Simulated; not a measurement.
Two G0W0 runs on SrZrS3 (Pnma).

```xyz
20
Lattice="7.1030 0.0000 0.0000 0.0000 9.7580 0.0000 0.0000 0.0000 6.7310" Properties=species:S:1:pos:R:3 pbc="T T T"
Sr    0.5737    2.4395    3.1969
Sr    2.9778    7.3185    6.5624
Sr    4.1252    2.4395    0.1686
Sr    6.5293    7.3185    3.5341
Zr    0.0000    0.0000    0.0000
Zr    3.5515    0.0000    3.3655
Zr    3.5515    4.8790    3.3655
Zr    0.0000    4.8790    0.0000
S     3.6909    7.3185    2.7108
S     6.9636    2.4395    6.0763
S     0.1394    7.3185    0.6547
S     3.4121    2.4395    4.0202
S     2.1499    0.4902    1.3013
S     1.4016    9.2678    4.6668
S     5.7014    4.3888    2.0642
S     4.9531    5.3692    5.4297
S     2.1499    4.3888    1.3013
S     1.4016    5.3692    4.6668
S     5.7014    0.4902    2.0642
S     4.9531    9.2678    5.4297
```

Geometry: measured lattice cell, ions relaxed with LDA; the structure entry is the Materials Project's. The runs that relaxed it are not among those shown. PAW set soft_2, made with PBE.

The first (start LDA, 2×2×2 mesh, 1392 empty bands, screening to 120 eV; 1 × NVIDIA GB200 with 32 threads of Arm Neoverse V2, shared host) gave, on its mesh: starting gap 1.05 eV, G0W0 gap 2.02 eV, RPA ε∞ (mean) 13.38, 25 s.

Question: The second changes empty bands from 1392 to 228 and screening cutoff (eV) from 120.0 to 36. What does it give?

It gave: starting gap 1.05 eV, G0W0 gap 1.98 eV, RPA ε∞ (mean) 13.51, 4.7 s. The G0W0 gap moves by −0.04 eV, +0.00 eV from the start and −0.04 eV from the correction. Σc changes by +0.65 eV at the valence top and +0.61 eV at the conduction bottom, and Σx − Vxc between them by +0.00 eV.

Limits: not at the basis limit; no spin-orbit coupling; coarse k mesh.

[Paths, hosts, dates, memory and timing lines, banners, echoed tables and standing remarks are left out of the program output.]

[Logs are printed without paths, hosts, clocks, repeated set-up lines and the standing remarks that a program may print on its own settings, such as how far it seeks lower states.]

[Runs of the session that timed out or met a known fault of the program may be left out.]

[Cells called generated may have been cut or substituted from an entry of the Crystallography Open Database or the Materials Project.]

[Hosts, paths, dates, database ids (printed as entryN), source tags and the programs' standing remarks are cut or masked in the printed files.]
